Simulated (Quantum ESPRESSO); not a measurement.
The O K edge of atom 3 in LiTiO2 (I4_1/amd), with 1 Ti at 2.02 Å, 2 Li at 2.02 Å, 2 Ti at 2.02 to 2.10 Å and 1 Li at 2.11 Å (distorted octahedral, site symmetry 2mm), was computed in 2 ways: excited-electron core hole (neutral cell) and no core hole. Program and functional: Quantum ESPRESSO XSpectra, PBEsol + U, Lorentzian half width 0.3 eV up to 4 eV, rising linearly to 2.5 eV at 25 eV; cells of 8 and 16 atoms (the run without a hole in the smaller).

Each run is counted from its own lowest empty level or Fermi level and scaled to a mean of 1 over its first 20 eV.

| E (eV) | run 1 | run 2 |
| --- | --- | --- |
| -2.0 | 0.05 | 0.05 |
| -1.4 | 0.07 | 0.08 |
| -0.8 | 0.11 | 0.13 |
| -0.2 | 0.27 | 0.36 |
| 0.4 | 0.66 | 1.01 |
| 1.0 | 1.14 | 1.22 |
| 1.6 | 1.59 | 1.02 |
| 2.2 | 0.88 | 0.85 |
| 2.8 | 0.97 | 1.16 |
| 3.4 | 1.22 | 1.03 |
| 4.0 | 0.99 | 1.05 |
| 4.6 | 0.81 | 0.88 |
| 5.2 | 0.63 | 0.82 |
| 5.8 | 0.64 | 1.09 |
| 6.4 | 0.81 | 1.25 |
| 7.0 | 0.93 | 1.41 |
| 7.6 | 1.02 | 1.57 |
| 8.2 | 1.10 | 1.62 |
| 8.8 | 1.19 | 1.70 |
| 9.4 | 1.31 | 1.74 |
| 10.0 | 1.47 | 1.65 |
| 10.6 | 1.61 | 1.44 |
| 11.2 | 1.62 | 1.28 |
| 11.8 | 1.56 | 1.17 |
| 12.4 | 1.50 | 1.04 |
| 13.0 | 1.39 | 0.90 |
| 13.6 | 1.23 | 0.78 |
| 14.2 | 1.05 | 0.68 |
| 14.8 | 0.91 | 0.62 |
| 15.4 | 0.80 | 0.58 |
| 16.0 | 0.73 | 0.56 |
| 16.6 | 0.67 | 0.55 |
| 17.2 | 0.64 | 0.53 |
| 17.8 | 0.60 | 0.52 |
| 18.4 | 0.56 | 0.49 |
| 19.0 | 0.53 | 0.48 |
| 19.6 | 0.50 | 0.46 |
| 20.2 | 0.47 | 0.46 |
| 20.8 | 0.45 | 0.46 |
| 21.4 | 0.44 | 0.46 |
| 22.0 | 0.44 | 0.48 |
| 22.6 | 0.44 | 0.50 |
| 23.2 | 0.45 | 0.53 |
| 23.8 | 0.46 | 0.56 |
| 24.4 | 0.47 | 0.59 |
| 25.0 | 0.49 | 0.62 |
| 25.6 | 0.50 | 0.65 |
| 26.2 | 0.52 | 0.69 |
| 26.8 | 0.54 | 0.74 |
| 27.4 | 0.57 | 0.80 |
| 28.0 | 0.61 | 0.86 |
| 28.6 | 0.65 | 0.92 |
| 29.2 | 0.70 | 0.97 |
| 29.8 | 0.76 | 1.00 |
| 30.4 | 0.81 | 1.01 |
| 31.0 | 0.85 | 1.00 |
| 31.6 | 0.88 | 0.96 |

**Question.** Which run is which?

Run 1: no core hole (area from −2 to 6 eV 5.9, main maxima 1.5 eV (1.59), 3.3 eV (1.22) and 11.0 eV (1.64)). Run 2: excited-electron core hole (neutral cell) (area from −2 to 6 eV 6.4, main maxima 0.8 eV (1.25), 2.7 eV (1.17), 3.9 eV (1.06) and 9.4 eV (1.74)). With each curve scaled to its own mean, the area from −2 to 6 eV with the hole is 6.4 against 5.9, and the centre of weight from −1 to 20 eV moves by -0.7 eV (first and strongest maxima below 20 eV: 1.5 eV (1.59), 3.3 eV (1.22) and 11.0 eV (1.64) without the hole, 0.8 eV (1.25), 2.7 eV (1.17) and 9.4 eV (1.74) with it); the shape changes all the same, by 30 % r.m.s.

Measured cost of this study's runs, whether or not they are used above (PBEsol+U, LiTiO2, cutoff 52 Ry), on shared hosts:

| program | run | atoms | k-mesh | core hole | hardware | wall time |
| --- | --- | --- | --- | --- | --- | --- |
| Quantum ESPRESSO's pw.x | SCF | 8 | 9×9×9 | – | 4 MPI ranks of Intel Xeon 6975P-C (Granite Rapids) | 2.4 min |
| Quantum ESPRESSO's xspectra.x | a stored spectrum broadened anew | 8 | 10×10×10 | – | 1 thread of Intel Xeon 6975P-C (Granite Rapids) | 30 s |
| Quantum ESPRESSO's pw.x | SCF | 16 | 5×5×5 | XCH | 4 MPI ranks of Intel Xeon 6975P-C (Granite Rapids) | 2.1 min |
| Quantum ESPRESSO's xspectra.x | a stored spectrum broadened anew | 16 | 6×6×5 | XCH | 1 thread of Intel Xeon 6975P-C (Granite Rapids) | 7.9 s |

Each time is that of one step. Some steps read the files of earlier runs, which need not all be listed here.

[Hosts, paths, dates, database ids (printed as entryN), source tags and the programs' standing remarks are cut or masked in the printed files.]

[Lists of maxima count a maximum above −3 eV only where it reaches 4 % of the highest in the window and stands out from its surroundings by 2 % of it (1.5 % where it reaches 55 %); shoulders and weaker maxima are passed over, and of the rest the first, up to two pre-edge ones and the few strongest are named.]

[This study's Quantum ESPRESSO runs used version 7.5.]
